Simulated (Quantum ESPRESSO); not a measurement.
**Sn (I4_1/amd): phonons by level of theory**

Wanted: the same phonon run on Sn (I4_1/amd) at several levels.

Calculated with Quantum ESPRESSO 7.5; DFT LDA, scalar-relativistic, plane waves, PseudoDojo norm-conserving pseudopotentials.

**1. The structure**

It takes space group I4_1/amd (No. 141, tetragonal). Conventional cell: a = 5.880 Å, b = 5.880 Å, c = 3.199 Å, α = 90.00°, β = 90.00°, γ = 90.00°. Nearest to Sn lie 6 Sn at 3.05 to 3.20 Å.

As a file:

```cif
data_structure
_symmetry_space_group_name_H-M 'P 1'
_symmetry_Int_Tables_number 1
_cell_length_a 4.4550
_cell_length_b 4.4550
_cell_length_c 4.4550
_cell_angle_alpha 97.405
_cell_angle_beta 97.405
_cell_angle_gamma 137.923
_cell_volume 55.30
loop_
_atom_site_label
_atom_site_type_symbol
_atom_site_fract_x
_atom_site_fract_y
_atom_site_fract_z
_atom_site_occupancy
Sn1 Sn 0.75000 0.25000 0.50000 1
Sn2 Sn 0.00000 0.00000 0.00000 1
```

**2. A first look**

A cheap run with smearing and empty bands tells whether the crystal has a gap, which decides between fixed occupations and smearing later on.

probe.in reads:

```
&control
   calculation = 'scf'
   prefix = 'x'
   outdir = './tmp'
   pseudo_dir = './pseudo'
   tprnfor = .true.
   tstress = .true.
   verbosity = 'high'
/
&system
   ibrav = 0
   nat = 2
   ntyp = 1
   ecutwfc = 72.0
   occupations = 'smearing'
   smearing = 'gaussian'
   degauss = 0.01
/
&electrons
   conv_thr = 1.0d-07
   mixing_beta = 0.7
   electron_maxstep = 100
/
ATOMIC_SPECIES
 Sn    118.7100  Sn.upf
CELL_PARAMETERS angstrom
    -2.940140455    2.940140455    1.599301989
     2.940140455   -2.940140455    1.599301989
     2.940140455    2.940140455   -1.599301989
ATOMIC_POSITIONS crystal
 Sn     0.750000000   0.250000000   0.500000000
 Sn     0.000000000   0.000000000   0.000000000
K_POINTS automatic
 6 6 6 0 0 0
```

The run is started by

```sh
$ OMP_NUM_THREADS=1 mpirun -n 4 pw.x -nk 4 -in probe.in > probe.out
```

What it wrote:

```text
[banners, grids, parts of the stress and lines that vanish by symmetry left out]
Program PWSCF v.7.5
     Message from routine setup:
     using ibrav=0 with symmetry is DISCOURAGED, use correct ibrav instead
[...]
kinetic-energy cutoff     =      72.0000  Ry
     charge density cutoff     =     288.0000  Ry
     scf convergence threshold =      1.0E-07
[...]
Exchange-correlation= SLA  PW   NOGX NOGC
                           (   1   4   0   0   0   0   0)
[...]
16 Sym. Ops., with inversion, found ( 8 have fractional translation)
[...]
(     0          1          0      )
                  (     0          0          1      )
[...]
( -0.0000000  1.0000000  0.0000000 )
                  (  0.0000000  0.0000000  1.0000000 )
[...]
(     1          0          0      )
[...]
(  0.0000000 -0.0000000 -1.0000000 )
[...]
(    -1         -1         -1      )
                  (     0          1          0      )
[...]
( -1.0000000 -0.0000000 -0.0000000 )
                  ( -0.0000000  0.0000000 -1.0000000 )
[...]
number of k points=    30  Gaussian smearing, width (Ry)=  0.0100
[...]
End of self-consistent calculation
[...]
the Fermi energy is    10.5336 ev
!    total energy              =    -314.31461149 Ry
[...]
convergence has been achieved in   5 iterations
[...]
atom    1 type  1   force =     0.00000000    0.00000000    0.00000000
     atom    2 type  1   force =    -0.00000000   -0.00000000    0.00000000
[...]
Total force =     0.000000     Total SCF correction =     0.000000
[...]
total   stress  (Ry/bohr**3)                   (kbar)     P=      -28.56
[...]
XML data file, charge density, pseudopotentials, collected wavefunctions

   JOB DONE.
```

Wall time 8 s (4 MPI ranks of Arm Neoverse V1, shared host).

Read from the output:

```
volume per atom   : 27.65 Å³
pressure          : -2.856 GPa
gap on the k-mesh : 0 eV
```

No gap opens on this mesh, so smearing is kept; the start stands at -2.9 GPa.

**3. Relaxation**

The relaxation runs at a cutoff a fifth above that of the response, since stress converges more slowly with the basis than frequencies do. Forces and stress are brought to rest with tight thresholds.

relax.in reads:

```
&control
   calculation = 'vc-relax'
   prefix = 'x'
   outdir = './tmp'
   pseudo_dir = './pseudo'
   tprnfor = .true.
   tstress = .true.
   forc_conv_thr = 2.0d-05
   etot_conv_thr = 1.0d-07
   nstep = 40
/
&system
   ibrav = 0
   nat = 2
   ntyp = 1
   ecutwfc = 86
   occupations = 'smearing'
   smearing = 'mv'
   degauss = 0.02
/
&electrons
   conv_thr = 1.0d-11
   mixing_beta = 0.7
   electron_maxstep = 100
/
&ions
/
&cell
   press_conv_thr = 0.2
/
ATOMIC_SPECIES
 Sn    118.7100  Sn.upf
CELL_PARAMETERS angstrom
    -2.940140455    2.940140455    1.599301989
     2.940140455   -2.940140455    1.599301989
     2.940140455    2.940140455   -1.599301989
ATOMIC_POSITIONS crystal
 Sn     0.750000000   0.250000000   0.500000000
 Sn     0.000000000   0.000000000   0.000000000
K_POINTS automatic
 14 14 14 0 0 0
```

The run is started by

```sh
$ OMP_NUM_THREADS=1 mpirun -n 4 pw.x -nk 4 -in relax.in > relax.out
```

What it wrote:

```text
[banners, grids, parts of the stress and lines that vanish by symmetry left out]
[banner, memory and clock lines left out]
Program PWSCF v.7.5

[...]
kinetic-energy cutoff     =      86.0000  Ry
     charge density cutoff     =     344.0000  Ry
     scf convergence threshold =      1.0E-11
[...]
energy convergence thresh.=      1.0E-07
     force convergence thresh. =      2.0E-05
     press convergence thresh. =      2.0E-01
     Exchange-correlation= SLA  PW   NOGX NOGC
                           (   1   4   0   0   0   0   0)
[...]
16 Sym. Ops., with inversion, found ( 8 have fractional translation)
[...]
number of k points=   244  Marzari-Vanderbilt smearing, width (Ry)=  0.0200
[...]
End of self-consistent calculation
[...]
the Fermi energy is    10.3971 ev
!    total energy              =    -314.31500553 Ry
[...]
convergence has been achieved in   8 iterations
[...]
atom    1 type  1   force =    -0.00000000   -0.00000000   -0.00000000
     atom    2 type  1   force =     0.00000000    0.00000000    0.00000000
     Total force =     0.000000     Total SCF correction =     0.000000
[...]
total   stress  (Ry/bohr**3)                   (kbar)     P=      -28.63
[...]
number of bfgs steps    =   0
[...]
CELL_PARAMETERS (angstrom)
[...]
ATOMIC_POSITIONS (crystal)
Sn               0.7500000000        0.2500000000        0.5000000000
Sn               0.0000000000        0.0000000000        0.0000000000
[...]
New effective cutoffs (rho, wfc):  347.26   86.86
[...]
End of self-consistent calculation
[...]
the Fermi energy is    10.6196 ev
!    total energy              =    -314.31593506 Ry
[...]
convergence has been achieved in   5 iterations
[...]
atom    1 type  1   force =    -0.00000000    0.00000000   -0.00000000
     atom    2 type  1   force =    -0.00000000    0.00000000   -0.00000000
     Total force =     0.000000     Total SCF correction =     0.000000
[...]
total   stress  (Ry/bohr**3)                   (kbar)     P=      -21.69
[...]
number of bfgs steps    =   1
[...]
CELL_PARAMETERS (angstrom)
[...]
ATOMIC_POSITIONS (crystal)
Sn               0.7500000000        0.2500000000        0.5000000000
Sn               0.0000000000        0.0000000000        0.0000000000
[...]
New effective cutoffs (rho, wfc):  352.35   88.17
[...]
End of self-consistent calculation
[...]
the Fermi energy is    10.9603 ev
!    total energy              =    -314.31681103 Ry
[...]
convergence has been achieved in   7 iterations
[...]
atom    1 type  1   force =     0.00000000    0.00000000    0.00000000
     atom    2 type  1   force =     0.00000000    0.00000000   -0.00000000
     Total force =     0.000000     Total SCF correction =     0.000000
[...]
total   stress  (Ry/bohr**3)                   (kbar)     P=      -10.26
[...]
number of bfgs steps    =   2
[...]
CELL_PARAMETERS (angstrom)
[...]
ATOMIC_POSITIONS (crystal)
[...]
New effective cutoffs (rho, wfc):  356.88   89.35
[...]
End of self-consistent calculation
[...]
the Fermi energy is    11.2666 ev
!    total energy              =    -314.31703611 Ry
[...]
Total force =     0.000000     Total SCF correction =     0.000000
[...]
total   stress  (Ry/bohr**3)                   (kbar)     P=       -0.03
[...]
number of bfgs steps    =   4
[...]
CELL_PARAMETERS (angstrom)
[...]
ATOMIC_POSITIONS (crystal)
[...]
New effective cutoffs (rho, wfc):  356.51   89.27
[...]
the Fermi energy is    11.2431 ev
!    total energy              =    -314.31703772 Ry
[...]
convergence has been achieved in   4 iterations
[...]
atom    1 type  1   force =    -0.00000000    0.00000000    0.00000000
     atom    2 type  1   force =     0.00000000    0.00000000   -0.00000000
     Total force =     0.000000     Total SCF correction =     0.000000
[...]
total   stress  (Ry/bohr**3)                   (kbar)     P=       -0.01
[...]
number of bfgs steps    =   5
[...]
WARNING: bfgs curvature condition failed, Theta= 0.905
[...]
CELL_PARAMETERS (angstrom)
[...]
ATOMIC_POSITIONS (crystal)
[...]
New effective cutoffs (rho, wfc):  356.50   89.28
[...]
the Fermi energy is    11.2433 ev
!    total energy              =    -314.31703777 Ry
[...]
convergence has been achieved in   4 iterations
[...]
atom    1 type  1   force =     0.00000000    0.00000000    0.00000000
     atom    2 type  1   force =     0.00000000    0.00000000   -0.00000000
     Total force =     0.000000     Total SCF correction =     0.000000
[...]
total   stress  (Ry/bohr**3)                   (kbar)     P=       -0.00
[...]
number of bfgs steps    =   6
[...]
CELL_PARAMETERS (angstrom)
[...]
ATOMIC_POSITIONS (crystal)
[...]
New effective cutoffs (rho, wfc):  356.48   89.30
[...]
End of self-consistent calculation
[...]
the Fermi energy is    11.2434 ev
!    total energy              =    -314.31703783 Ry
[...]
convergence has been achieved in   4 iterations
[...]
atom    1 type  1   force =    -0.00000000   -0.00000000   -0.00000000
     atom    2 type  1   force =     0.00000000    0.00000000    0.00000000
     Total force =     0.000000     Total SCF correction =     0.000000
[...]
total   stress  (Ry/bohr**3)                   (kbar)     P=       -0.00
[...]
bfgs converged in   8 scf cycles and   7 bfgs steps
[...]
End of BFGS Geometry Optimization
     Final enthalpy           =    -314.3170378324 Ry
     File ./tmp/x.bfgs deleted, as requested
[...]
CELL_PARAMETERS (angstrom)
[...]
ATOMIC_POSITIONS (crystal)
Sn               0.7500000000        0.2500000000        0.5000000000
Sn               0.0000000000        0.0000000000        0.0000000000
[...]
Final scf calculation at the relaxed structure.
[...]
kinetic-energy cutoff     =      86.0000  Ry
     charge density cutoff     =     344.0000  Ry
     scf convergence threshold =      1.0E-13
[...]
press convergence thresh. =      2.0E-01
     Exchange-correlation= SLA  PW   NOGX NOGC
                           (   1   4   0   0   0   0   0)
[...]
16 Sym. Ops., with inversion, found ( 8 have fractional translation)
[...]
number of k points=   244  Marzari-Vanderbilt smearing, width (Ry)=  0.0200
[...]
c_bands:  1 eigenvalues not converged
     c_bands:  1 eigenvalues not converged
     c_bands:  1 eigenvalues not converged
[...]
End of self-consistent calculation
[...]
the Fermi energy is    11.2434 ev
!    total energy              =    -314.31703457 Ry
[...]
convergence has been achieved in   9 iterations
[...]
atom    1 type  1   force =    -0.00000000    0.00000000    0.00000000
     atom    2 type  1   force =     0.00000000    0.00000000    0.00000000
     Total force =     0.000000     Total SCF correction =     0.000000
[...]
total   stress  (Ry/bohr**3)                   (kbar)     P=       -0.03
[...]
XML data file, charge density, pseudopotentials, collected wavefunctions
```

Wall time 12 min (4 MPI ranks).

The steps of the relaxation:

```
step  energy less that of the first step (eV)  largest force (eV/Å)  pressure (GPa)  volume (Å³)
   1                                   0.0000                0.0000           -2.86        55.30
   2                                  -0.0126                0.0000           -2.17        54.50
   3                                  -0.0246                0.0000           -1.03        53.31
   4                                  -0.0276                0.0000            0.09        52.29
   5                                  -0.0276                0.0000            0.00        52.37
   6                                  -0.0276                0.0000            0.00        52.37
   7                                  -0.0276                0.0000            0.00        52.37
   8                                  -0.0277                0.0000            0.00        52.37
   9                                  -0.0276                0.0000            0.00        52.37
```

```
conventional cell, symmetrised  before  after  change
                         a (Å)   5.880  5.776  -1.8 %
                         b (Å)   5.880  5.776  -1.8 %
                         c (Å)   3.199  3.139  -1.9 %
              volume (Å³/atom)   27.65  26.18  -5.3 %
```

The relaxed structure:

```
Sn
1.0
    -2.88819    2.88819    1.56942
     2.88819   -2.88819    1.56942
     2.88819    2.88819   -1.56942
Sn
2
Direct
  0.75000 0.25000 0.50000
  0.00000 0.00000 0.00000
```

The last row of the table of steps is pw.x's closing run on a basis chosen anew for the final cell, so its energy can jump.

Read from the output:

```yaml
volume_per_atom: 26.18 Å³
pressure: -0.003333 GPa
```

The volume changes by -5.3 % from the cell with which this run began.

**4. Self-consistent run for the response**

The response is built on this ground state, so it is converged far tighter than an energy would need. Smearing stays on, as the first look found no gap above 0.3 eV.

scf.in reads:

```
&control
   calculation = 'scf'
   prefix = 'x'
   outdir = './tmp'
   pseudo_dir = './pseudo'
   tprnfor = .true.
   tstress = .true.
/
&system
   ibrav = 0
   nat = 2
   ntyp = 1
   ecutwfc = 72.0
   occupations = 'smearing'
   smearing = 'mv'
   degauss = 0.02
/
&electrons
   conv_thr = 1.0d-12
   mixing_beta = 0.7
   electron_maxstep = 100
/
ATOMIC_SPECIES
 Sn    118.7100  Sn.upf
CELL_PARAMETERS angstrom
    -2.888193729    2.888193729    1.569423800
     2.888193729   -2.888193729    1.569423800
     2.888193729    2.888193729   -1.569423800
ATOMIC_POSITIONS crystal
 Sn     0.750000000   0.250000000   0.500000000
 Sn     0.000000000   0.000000000   0.000000000
K_POINTS automatic
 14 14 14 0 0 0
```

The run is started by

```sh
$ OMP_NUM_THREADS=1 mpirun -n 4 pw.x -nk 4 -in scf.in > scf.out
```

What it wrote:

```text
[banners, grids, parts of the stress and lines that vanish by symmetry left out]
[banner, memory and clock lines left out]
Program PWSCF v.7.5

[...]
kinetic-energy cutoff     =      72.0000  Ry
     charge density cutoff     =     288.0000  Ry
     scf convergence threshold =      1.0E-12
[...]
Exchange-correlation= SLA  PW   NOGX NOGC
                           (   1   4   0   0   0   0   0)
[...]
16 Sym. Ops., with inversion, found ( 8 have fractional translation)
[...]
number of k points=   244  Marzari-Vanderbilt smearing, width (Ry)=  0.0200
[...]
End of self-consistent calculation
[...]
the Fermi energy is    11.2434 ev
!    total energy              =    -314.31699166 Ry
[...]
convergence has been achieved in   8 iterations
[...]
atom    1 type  1   force =     0.00000000    0.00000000    0.00000000
     atom    2 type  1   force =     0.00000000    0.00000000    0.00000000
     Total force =     0.000000     Total SCF correction =     0.000000
[...]
total   stress  (Ry/bohr**3)                   (kbar)     P=       -0.19
[...]
XML data file, charge density, pseudopotentials, collected wavefunctions
```

Elapsed: 77 s, on 4 MPI ranks.

Numbers from this step:

| Quantity | Value |
| --- | --- |
| pressure | -0.01933 GPa |

The cell stands at -0.019 GPa, close enough for phonons.

(Continued in part 2 of 3.)

[Host names and launcher messages were left out of these logs when they were recorded.]

[Logs are printed without paths, hosts, clocks, repeated set-up lines and the standing remarks that a program may print on its own settings, such as how far it seeks lower states.]

[Hosts, paths, dates, database ids (printed as entryN), source tags and the programs' standing remarks are cut or masked in the printed files.]
